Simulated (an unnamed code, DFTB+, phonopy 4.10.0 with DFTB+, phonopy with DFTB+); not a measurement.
# SnBr2 (P-3m1): cheap methods against DFT phonons, part 3 of 4

Aim: how near do cheap force models come to DFT for the phonons of SnBr2 (P-3m1)?

unnamed code; DFT PBEsol, scalar-relativistic, plane waves, PAW (first level; the others are named where they enter).

So far, highest frequency (cm⁻¹): step 5 (reference phonons by linear response) 166.

## 8. From forces to phonons, DFTB+ GFN1-xTB

Level of this step: GFN1-xTB tight binding, periodic (phonopy 4.10.0 with DFTB+).

Forces over shifts give the constants, symmetry fills in the rest, and the drift of the forces is removed so that the acoustic modes vanish at Γ. Only wavevectors that fit the supercell are exact.

File phonons.py:

```python
import numpy as np
import phonopy

ph = phonopy.load('phonopy_disp.yaml', produce_fc=False, is_nac=False)
f = np.load('forces.npy')
ph.forces = f - f.mean(axis=1, keepdims=True)
ph.produce_force_constants()
ph.symmetrize_force_constants()
ph.run_mesh([3, 3, 2], is_gamma_center=True)
m = ph.get_mesh_dict()
for q, w, x in zip(m['qpoints'], m['weights'], m['frequencies']):
    print('q', np.round(q, 4), 'weight', w, 'THz', np.round(x, 3))
ph.run_mesh([15, 15, 15], is_gamma_center=True)
ph.run_thermal_properties(temperatures=[100, 300], cutoff_frequency=0.05)
for t, F, S, C in zip(*ph.thermal_properties.thermal_properties):
    print(f'T {t:.0f} K  F {F:.3f} kJ/mol  S {S:.3f} J/K/mol  Cv {C:.3f} J/K/mol')
```

Launch:

```console
python phonons.py
```

The program printed:

```text
<dir> DeprecationWarning: get_mesh_dict() is deprecated. Use the mesh property to access the Mesh result object; its qpoints, weights, frequencies, eigenvectors, and group_velocities attributes replace the dict keys.
  m = ph.get_mesh_dict()
q [0. 0. 0.] weight 1 THz [-0.    -0.    -0.     4.128  4.128  4.286  4.32   4.32   5.584]
q [0.3333 0.     0.    ] weight 6 THz [0.839 1.571 1.949 3.588 3.88  4.122 4.497 4.737 6.065]
q [0.3333 0.3333 0.    ] weight 2 THz [1.025 2.05  2.05  3.591 3.591 3.746 4.86  5.192 5.192]
q [ 0.   0.  -0.5] weight 1 THz [0.127 0.128 0.128 4.126 4.126 4.265 4.322 4.322 5.812]
q [ 0.3333  0.     -0.5   ] weight 6 THz [0.84  1.566 1.937 3.6   3.881 4.122 4.514 4.751 5.938]
q [ 0.3333  0.3333 -0.5   ] weight 2 THz [1.059 2.072 2.072 3.573 3.573 3.75  4.849 5.192 5.192]
T 100 K  F 3.360 kJ/mol  S 60.265 J/K/mol  Cv 58.416 J/K/mol
T 300 K  F -17.201 kJ/mol  S 134.405 J/K/mol  Cv 72.579 J/K/mol
```

Worked out from the results:

| Item | Value |
| --- | --- |
| share of modes beyond 3i cm⁻¹ on the dense interpolated mesh | 0 |
| mean frequency | 114.2 cm⁻¹ |
| Debye temperature (second moment) | 234 K |
| logarithmic mean frequency | 95.3 cm⁻¹ |
| lowest frequency on the path | 0 cm⁻¹ |
| highest optical zone-centre mode (no LO-TO term) | 186.2 cm⁻¹ |
| lowest optical zone-centre mode | 137.7 cm⁻¹ |
| lowest mode on the q mesh (acoustic ones at the zone centre apart) | 4.23 cm⁻¹ |
| zero-point energy per atom | 21.24 meV |
| heat capacity at 300 K | 24.20 J/(mol atoms K) |
| vibrational entropy at 300 K | 44.84 J/(mol atoms K) |

No LO-TO term; unit eigenvectors of the mass-weighted matrix. Modes at Γ, with each element's share of the kinetic energy:

```tsv
mode	frequency (cm⁻¹)	Sn %	Br %
1	0.0	43	57
2	0.0	43	57
3	0.0	43	57
4	137.7	0	100
5	137.7	0	100
6	143.0	0	100
7	144.1	57	43
8	144.1	57	43
9	186.2	57	43
```

Displacements in mode 4 (137.7 cm⁻¹), the largest set to 1:
```
Sn1  0.00  0.00  0.00
Br2  0.06  1.00  0.00
Br3 -0.06 -1.00  0.00
```

Displacements in mode 9 (186.2 cm⁻¹), the largest set to 1:
```
Sn1  0.00  0.00  1.00
Br2  0.00  0.00 -0.74
Br3  0.00  0.00 -0.74
```

Frequencies (cm⁻¹) at each irreducible wavevector; negative means imaginary. Frequencies by wavevector:

```tsv
q (fractions)	star	mode 1	mode 2	mode 3	mode 4	mode 5	mode 6	mode 7	mode 8	mode 9
0 0 0	1	0	0	0	137.7	137.7	143	144.1	144.1	186.2
0.3333 0 0	6	27.98	52.4	65.01	119.7	129.4	137.5	150	158	202.3
0.3333 0.3333 0	2	34.18	68.39	68.39	119.8	119.8	125	162.1	173.2	173.2
0 0 -0.5	1	4.23	4.28	4.28	137.6	137.6	142.2	144.2	144.2	193.9
0.3333 0 -0.5	6	28.02	52.25	64.6	120.1	129.5	137.5	150.6	158.5	198.1
0.3333 0.3333 -0.5	2	35.34	69.11	69.11	119.2	119.2	125.1	161.7	173.2	173.2
```

Phonopy, no LO-TO term. The phonon branches at the labelled points (cm⁻¹):

```tsv
point	branch 1	branch 2	branch 3	branch 4	branch 5	branch 6	branch 7	branch 8	branch 9
Γ	0	0	0	138	138	143	144	144	186
halfway	28	42	46	124	133	142	145	167	192
M	18	62	80	126	127	128	133	171	202
halfway	28	59	78	119	122	131	151	167	192
K	34	68	68	120	120	125	162	173	173
halfway	29	42	56	120	130	146	148	167	192
Γ	0	0	0	138	138	143	144	144	186
halfway	3	3	3	138	138	142	144	144	190
A	4	4	4	138	138	142	144	144	194
halfway	28	42	47	125	133	142	146	169	189
L	17	62	80	126	127	129	132	170	199
halfway	29	60	78	118	122	131	151	166	190
H	35	69	69	119	119	125	162	173	173
halfway	30	42	56	120	130	145	148	170	187
A	4	4	4	138	138	142	144	144	194
jump to L	17	62	80	126	127	129	132	170	199
halfway	17	62	80	126	127	129	133	170	200
M	18	62	80	126	127	128	133	171	202
jump to H	35	69	69	119	119	125	162	173	173
halfway	35	69	69	120	120	125	162	173	173
K	34	68	68	120	120	125	162	173	173
```

The phonon branches as a text plot (rows in cm⁻¹):

```
    200 |    ******                     ****            *****
    191 |          *   ***     ****** **    *     *   **
    183 |****       * *   * ***      *       ** ** ***
    174 |  **   **   *    **                   *    *    ********
    166 |    * *  ********           *** *********** *  *    ****
    157 | *   *    *   **   *       *   *    *   *    *
    149 |**  **          *****     *  ***   *     ******
    140 |*******  *     * ************** *        *  ***
    132 | **********  ** ****       **********  ******* *****
    123 |   ***************           ************ **   *********
    115 |          *  ***                   *******
    106 |
     98 |
     89 |
     81 |      *****                      ***           *****
     72 |           *****               **   *****           ****
     64 |     ***** *                    *******  *     *****
     55 |    **    *  ** *             **       ** *
     47 |    *          * *           **          * *
     38 |   *        *   **           *       ***  **        ****
     30 |  * **    ** ******         ****   **   ****
     21 |  **  ****        **       **   ***         ** *****
     13 | *                 **                        **
      4 |*                   *******                   *
         Γ      M    K        Γ   A       L    H       A|L M|H  K
```

The phonon density of states has structure finer than the step of the table below, so its rows give means over 10 cm⁻¹, whole bins alone (the curve runs from -10 to 220 cm⁻¹). Peaks (cm⁻¹: height): Br 29.1: 0.0645, 58.0: 0.0410, 75.4: 0.0411, 118.8: 0.102, 143.4: 0.0689, 162.2: 0.0674, 188.3: 0.0177; Sn 29.1: 0.0416, 58.0: 0.0261, 75.4: 0.0169, 133.3: 0.0347, 143.4: 0.0447, 160.8: 0.0251, 195.5: 0.0297.

Phonopy on the run's constants, 15x15x9 mesh, Gaussian sigma 2.0 cm-1. The phonon density of states by wavenumber; means over each step; values in 1/cm⁻¹/cell:

```tsv
wavenumber (cm⁻¹)	Br	Sn
0	9.6e-4	7.2e-4
10	0.00549	0.00409
20	0.0217	0.0144
30	0.0497	0.0311
40	0.0151	0.0103
50	0.0205	0.0141
60	0.0313	0.0196
70	0.0224	0.0105
80	0.0205	0.00770
90	3.9e-5	1.2e-5
100	0	0
110	0.00942	0.00111
120	0.0910	0.00859
130	0.0889	0.0230
140	0.0651	0.0352
150	0.0394	0.0188
160	0.0519	0.0208
170	0.0288	0.0162
180	0.00958	0.0144
190	0.0166	0.0275
200	0.0114	0.0216
210	2.9e-4	5.5e-4
```

Harmonic thermodynamic functions per atom, summed over the density of states scaled to three modes an atom; melting is ignored. Thermodynamic functions:

```tsv
T (K)	F_vib (meV/atom)	S (J/mol-atom/K)	C_V (J/mol-atom/K)
0	21.24	0	0
50	19.27	9.164	11.69
100	11.59	20.12	19.48
200	-17.74	35.18	23.33
300	-59.52	44.84	24.2
400	-109.8	51.85	24.52
500	-166.5	57.34	24.67
600	-228.3	61.85	24.75
700	-294.4	65.67	24.8
800	-364.3	68.98	24.84
900	-437.3	71.91	24.86
1000	-513.2	74.53	24.88
```

The top of the spectrum, reached at another wavevector, goes from 166 cm⁻¹ in the first level to 204 cm⁻¹ in the same cell, which was relaxed with PBEsol and not with GFN1-xTB. The imaginary modes of the first level are gone.

## 9. The two compared: unnamed-code PBEsol and DFTB+ GFN1-xTB

Modes are matched by rank at each shared wavevector, so modes of unlike symmetry can be paired where their order differs.

Numbers from this step:

| Item | Value |
| --- | --- |
| root-mean-square difference | 46.1 cm⁻¹ |
| largest difference | 76.48 cm⁻¹ |

The 12 of 51 modes that differ most. Frequencies side by side:

```tsv
q (reciprocal lattice)	mode	unnamed-code PBEsol (cm⁻¹)	DFTB+ GFN1-xTB (cm⁻¹)
0 0 0	4	61.21	137.7
0 0 0	5	61.21	137.7
0 0 -0.5	4	64.53	137.6
0 0 -0.5	5	64.53	137.6
0 0.3333 0	4	53.53	119.7
0 0.3333 0	5	66.42	129.4
0 0.3333 -0.5	4	52.35	120.1
0 0.3333 -0.5	5	67.55	129.5
0.3333 0.3333 0	1	-30.78	34.18
0.3333 0.3333 0	4	53.85	119.8
0.3333 0.3333 -0.5	1	-23.18	35.34
0.3333 0.3333 -0.5	4	56.66	119.2
```

Differences on the mesh leave out the acoustic modes at Γ and count each listed wavevector once.

The largest difference on the solved modes is 76.5 cm⁻¹, 46 % of the first level's highest frequency, between 61 and 138 cm⁻¹ as paired by rank.

## 10. Relaxing the cell, DFTB+ GFN1-xTB

A level has its own equilibrium cell, which is sought here; levels that aren't relaxed below take the first one's cell. 

File relax.py:

```python
import os
import numpy as np
from ase.io import read, write
from ase.units import Rydberg
from ase.calculators.dftb import Dftb
from ase.constraints import FixSymmetry
from ase.optimize import BFGS
from ase.filters import FrechetCellFilter

def calculator(label):
    return Dftb(label=label, directory=label, kpts={'size': (6, 6, 4), 'gamma': True}, Hamiltonian_='xTB', Hamiltonian_Method='GFN1-xTB', Hamiltonian_SCCTolerance=1e-8, Hamiltonian_MaxSCCIterations=200, Hamiltonian_Filling='Fermi { Temperature [K] = 300 }', Hamiltonian_Mixer='Broyden { MixingParameter = 0.1 }')

atoms = read('POSCAR')
atoms.set_constraint(FixSymmetry(atoms))
atoms.calc = calculator('relax')
opt = BFGS(FrechetCellFilter(atoms), trajectory='relax.traj')
if not opt.run(fmax=0.002, steps=60):
    raise RuntimeError('relaxation not converged')
print('cell', atoms.cell.cellpar().round(4), 'volume per atom', round(atoms.get_volume() / len(atoms), 4))
atoms.set_constraint()
if not os.environ.get('OMPI_COMM_WORLD_RANK', '0').strip('0'):
    write('POSCAR_relaxed', atoms, format='vasp', direct=True, parallel=False)
```

File POSCAR:

```
Sn Br
 1.0000000000000000
     4.2849468120048044    0.0000000000000000   -0.0000000000000000
    -2.1424734060024022    3.7108727930613030    0.0000000000000000
    -0.0000000000000000    0.0000000000000000    6.5313942681367037
 Sn  Br 
   1   2
Direct
  0.0000000000000000  0.0000000000000000  0.4999999999999999
  0.6666666666666667  0.3333333333333334  0.2456447392838265
  0.3333333333333334  0.6666666666666669  0.7543552607161734
```

Launch:

```console
OMP_NUM_THREADS=2 python relax.py
```

The program printed:

```text
[clock times left out]
Step          Energy          fmax
BFGS:    0     -284.421317        1.471344
BFGS:    1     -284.528838        1.171580
BFGS:    2     -284.692849        0.174619
[...]
BFGS:   12     -284.708766        0.006124
BFGS:   13     -284.708749        0.000795
cell [  4.0801   4.0801   6.2675  90.      90.     120.    ] volume per atom 30.1189
```

Step by step:

```tsv
step	energy less that of the first step (eV)	largest force (eV/Å)	volume (Å³)
1	0.0000	1.0707	103.86
2	-0.1075	0.8231	101.77
3	-0.2715	0.1798	94.46
4	-0.2726	0.1073	94.85
5	-0.2732	0.0879	94.84
6	-0.2774	0.0097	94.19
7	-0.2817	0.0698	92.87
8	-0.2858	0.0779	90.97
9	-0.2871	0.0262	90.35
10	-0.2873	0.0035	90.34
11	-0.2873	0.0042	90.33
12	-0.2875	0.0103	90.26
13	-0.2874	0.0051	90.32
14	-0.2874	0.0006	90.36
```

```tsv
conventional cell, symmetrised	before	after	change
a (Å)	4.285	4.080	-4.8 %
b (Å)	4.285	4.080	-4.8 %
c (Å)	6.531	6.267	-4.0 %
volume (Å³/atom)	34.62	30.12	-13.0 %
```

The atoms that moved most (Å, as changes of fractional coordinates times the final cell):

```tsv
atom	dx	dy	dz	length
Br3	0.000	0.000	0.017	0.017
Br2	0.000	0.000	-0.017	0.017
```

The relaxed structure:

```xyz
3
Lattice="4.0801 0.0000 0.0000 -2.0400 3.5334 0.0000 0.0000 0.0000 6.2675" Properties=species:S:1:pos:R:3 pbc="T T T"
Sn    0.0000    0.0000    3.1337
Br    2.0400    1.1778    1.5222
Br    0.0000    2.3556    4.7453
```

Worked out from the results:

| Item | Value |
| --- | --- |
| volume per atom | 30.12 Å³ |

Its volume is 13.0 % below that of the first level.

## 11. Forces on displaced supercells, DFTB+ GFN1-xTB (own cell)

File forces.py:

```python
import os
import numpy as np
from ase.io import read, write
from ase.units import Rydberg
from ase.calculators.dftb import Dftb
from glob import glob

def calculator(label):
    return Dftb(label=label, directory=label, kpts={'size': (2, 2, 2), 'gamma': True}, Hamiltonian_='xTB', Hamiltonian_Method='GFN1-xTB', Hamiltonian_SCCTolerance=1e-8, Hamiltonian_MaxSCCIterations=200, Hamiltonian_Filling='Fermi { Temperature [K] = 300 }', Hamiltonian_Mixer='Broyden { MixingParameter = 0.1 }')

forces = []
for name in sorted(glob('POSCAR-*')):
    atoms = read(name, format='vasp')
    atoms.calc = calculator(name.replace('POSCAR', 'disp'))
    forces.append(atoms.get_forces())
    print(name, 'energy', round(atoms.get_potential_energy(), 6), 'eV  largest force', round(float(abs(forces[-1]).max()), 5), 'eV/A', flush=True)
np.save('forces.npy', np.array(forces))
```

File POSCAR:

```
Sn Br
 1.0000000000000000
     4.0800724802071144    0.0000000000000000    0.0000000000000000
    -2.0400362151035574    3.5334464315749003    0.0000000000000000
     0.0000000000000000    0.0000000000000000    6.2674938999999990
 Sn  Br 
   1   2
Direct
  0.0000000000000000  0.0000000000000000  0.5000000000000000
  0.6666666666666666  0.3333333333333333  0.2428735000000000
  0.3333333333333333  0.6666666666666666  0.7571265000000000
```

File displace.py:

```python
import phonopy
from phonopy.interface.calculator import read_crystal_structure, write_supercells_with_displacements
cell, info = read_crystal_structure('POSCAR', interface_mode='vasp')
ph = phonopy.Phonopy(cell, supercell_matrix=[3, 3, 2], primitive_matrix='P')
ph.generate_displacements(distance=0.02)
write_supercells_with_displacements('vasp', ph.supercell, ph.supercells_with_displacements)
ph.save('phonopy_disp.yaml')
print(len(ph.supercells_with_displacements), 'displaced supercells of', len(ph.supercell), 'atoms')
```

Launch:

```console
python displace.py
OMP_NUM_THREADS=2 python forces.py
```

The program printed:

```text
POSCAR-001 energy -5124.755883 eV  largest force 0.11302 eV/A
POSCAR-002 energy -5124.756544 eV  largest force 0.07796 eV/A
POSCAR-003 energy -5124.756342 eV  largest force 0.09246 eV/A
```

The largest force components lie between 0.078 and 0.11 eV/Å.

## 12. Force constants by phonopy, DFTB+ GFN1-xTB (own cell)

phonons.py is that of step 8.

Launch:

```console
python phonons.py
```

The program printed:

```text
<dir> DeprecationWarning: get_mesh_dict() is deprecated. Use the mesh property to access the Mesh result object; its qpoints, weights, frequencies, eigenvectors, and group_velocities attributes replace the dict keys.
  m = ph.get_mesh_dict()
q [0. 0. 0.] weight 1 THz [-0.     0.     0.     3.97   3.97   4.422  4.422  4.789  6.237]
q [0.3333 0.     0.    ] weight 6 THz [1.107 1.243 1.861 3.792 3.866 4.328 4.68  5.113 6.214]
q [0.3333 0.3333 0.    ] weight 2 THz [1.287 1.782 1.782 3.954 3.954 4.059 4.765 5.39  5.39 ]
q [ 0.   0.  -0.5] weight 1 THz [0.615 0.615 1.575 3.945 3.945 4.421 4.421 4.622 6.433]
q [ 0.3333  0.     -0.5   ] weight 6 THz [1.129 1.243 1.669 3.884 3.946 4.297 4.705 5.064 6.081]
q [ 0.3333  0.3333 -0.5   ] weight 2 THz [1.232 1.896 1.896 3.832 3.832 4.145 4.721 5.45  5.45 ]
T 100 K  F 3.712 kJ/mol  S 58.094 J/K/mol  Cv 57.511 J/K/mol
T 300 K  F -16.342 kJ/mol  S 131.732 J/K/mol  Cv 72.434 J/K/mol
```

Numbers from this step:

```
mean frequency                                                     : 118.1 cm⁻¹
Debye temperature (second moment)                                  : 243 K
logarithmic mean frequency                                         : 99.1 cm⁻¹
highest optical zone-centre mode (no LO-TO term)                   : 208.0 cm⁻¹
lowest optical zone-centre mode                                    : 132.4 cm⁻¹
lowest mode on the q mesh (acoustic ones at the zone centre apart) : 20.5 cm⁻¹
zero-point energy per atom                                         : 21.96 meV
heat capacity at 300 K                                             : 24.15 J/(mol atoms K)
vibrational entropy at 300 K                                       : 43.93 J/(mol atoms K)
```

No LO-TO term; unit eigenvectors of the mass-weighted matrix. Modes at Γ, with each element's share of the kinetic energy:

```tsv
mode	frequency (cm⁻¹)	Sn %	Br %
1	0.0	43	57
2	0.0	43	57
3	0.0	43	57
4	132.4	0	100
5	132.4	0	100
6	147.5	57	43
7	147.5	57	43
8	159.7	0	100
9	208.0	57	43
```

Displacements in mode 5 (132.4 cm⁻¹), the largest set to 1:
```
Sn1  0.00  0.00  0.00
Br2  1.00 -0.98  0.00
Br3 -1.00  0.98  0.00
```

Displacements in mode 7 (147.5 cm⁻¹), the largest set to 1:
```
Sn1  1.00 -0.69  0.00
Br2 -0.74  0.51  0.00
Br3 -0.74  0.51  0.00
```

Frequencies (cm⁻¹) at each irreducible wavevector; negative means imaginary. Frequencies by wavevector:

```tsv
q (fractions)	star	mode 1	mode 2	mode 3	mode 4	mode 5	mode 6	mode 7	mode 8	mode 9
0 0 0	1	0	0	0	132.4	132.4	147.5	147.5	159.7	208
0.3333 0 0	6	36.94	41.45	62.07	126.5	129	144.4	156.1	170.6	207.3
0.3333 0.3333 0	2	42.92	59.43	59.43	131.9	131.9	135.4	158.9	179.8	179.8
0 0 -0.5	1	20.5	20.5	52.53	131.6	131.6	147.5	147.5	154.2	214.6
0.3333 0 -0.5	6	37.66	41.47	55.66	129.6	131.6	143.3	156.9	168.9	202.8
0.3333 0.3333 -0.5	2	41.08	63.25	63.25	127.8	127.8	138.3	157.5	181.8	181.8
```

Phonopy, no LO-TO term. The phonon branches at the labelled points (cm⁻¹):

```tsv
point	branch 1	branch 2	branch 3	branch 4	branch 5	branch 6	branch 7	branch 8	branch 9
Γ	0	0	0	132	132	148	148	160	208
halfway	29	36	43	127	130	148	153	182	200
M	42	44	78	128	138	140	143	169	208
halfway	43	44	73	128	132	139	161	164	198
K	43	59	59	132	132	135	159	180	180
halfway	29	41	51	124	130	151	152	185	196
Γ	0	0	0	132	132	148	148	160	208
halfway	14	14	37	132	132	148	148	157	211
A	20	20	52	132	132	148	148	154	215
halfway	32	37	47	130	131	146	152	180	198
L	32	43	75	130	138	142	144	168	205
halfway	38	48	72	128	130	140	160	166	197
H	41	63	63	128	128	138	158	182	182
halfway	32	44	48	129	129	149	152	186	190
A	20	20	52	132	132	148	148	154	215
jump to L	32	43	75	130	138	142	144	168	205
halfway	37	44	76	129	138	140	145	168	206
M	42	44	78	128	138	140	143	169	208
jump to H	41	63	63	128	128	138	158	182	182
halfway	42	61	61	130	130	137	158	181	181
K	43	59	59	132	132	135	159	180	180
```

The phonon branches as a text plot (rows in cm⁻¹):

```
    210 |*    ****           ********                 ** ****
    201 | ****    *     *   *        ********        *  *
    192 |          *  ** ***                 *  *****
    183 |   *       **   * *          *       **   **        ****
    174 |  * **     * ***            * *     ** ***  *
    165 |**    *****        **      *   *****         * *****
    156 |    ***  * ******    ******   ***  ********   *     ****
    148 |****** **     *****************  **     ************
    139 |      ********                 *********       *********
    130 |********************************************************
    121 |              ***
    112 |
    103 |
     94 |
     85 |
     76 |      ****                       ***           *****
     67 |          ** ***               **   *****           *
     58 |     *      *                        *   *           ***
     49 |    *     ** *  *       *******    **  ********
     40 |    **************     *     **************    *********
     31 |  ***           * *          ** ***       **   **
     22 |  **             **   *  ****               ***
     13 | *                 *   **
      4 |**                  ***
         Γ      M    K        Γ   A       L    H       A|L M|H  K
```

The phonon density of states has structure finer than the step of the table below, so its rows give means over 10 cm⁻¹, whole bins alone (the curve runs from -10 to 231 cm⁻¹). Peaks (cm⁻¹: height): Br 43.0: 0.0882, 129.3: 0.257, 158.1: 0.0733; Sn 43.0: 0.0523, 68.8: 0.016, 129.3: 0.0189, 147.5: 0.0532, 171.8: 0.0204, 197.5: 0.0355.

Phonopy on the run's constants, 17x17x9 mesh, Gaussian sigma 2.0 cm-1. Phonon density of states against wavenumber; means over each step; values in 1/cm⁻¹/cell:

```tsv
wavenumber (cm⁻¹)	Br	Sn
0	2.4e-4	1.8e-4
10	0.00345	0.00264
20	0.0126	0.00963
30	0.0239	0.0172
40	0.0696	0.0424
50	0.0312	0.0209
60	0.0133	0.00846
70	0.0247	0.0134
80	0.00419	0.00195
90	0	0
100	0	0
110	0	0
120	0.0157	0.00180
130	0.162	0.0145
140	0.0266	0.0335
150	0.0621	0.0325
160	0.0616	0.00809
170	0.0294	0.0161
180	0.0164	0.0170
190	0.0120	0.0156
200	0.0236	0.0327
210	0.00776	0.0115
220	7.2e-5	9.3e-5
```

(Part 3 of 4 ends here.)

[Host names and launcher messages were left out of these logs when they were recorded.]

[Logs are printed without paths, hosts, clocks, repeated set-up lines and the standing remarks that a program may print on its own settings, such as how far it seeks lower states.]

[Hosts, paths, dates, database ids (printed as entryN), source tags and the programs' standing remarks are cut or masked in the printed files.]
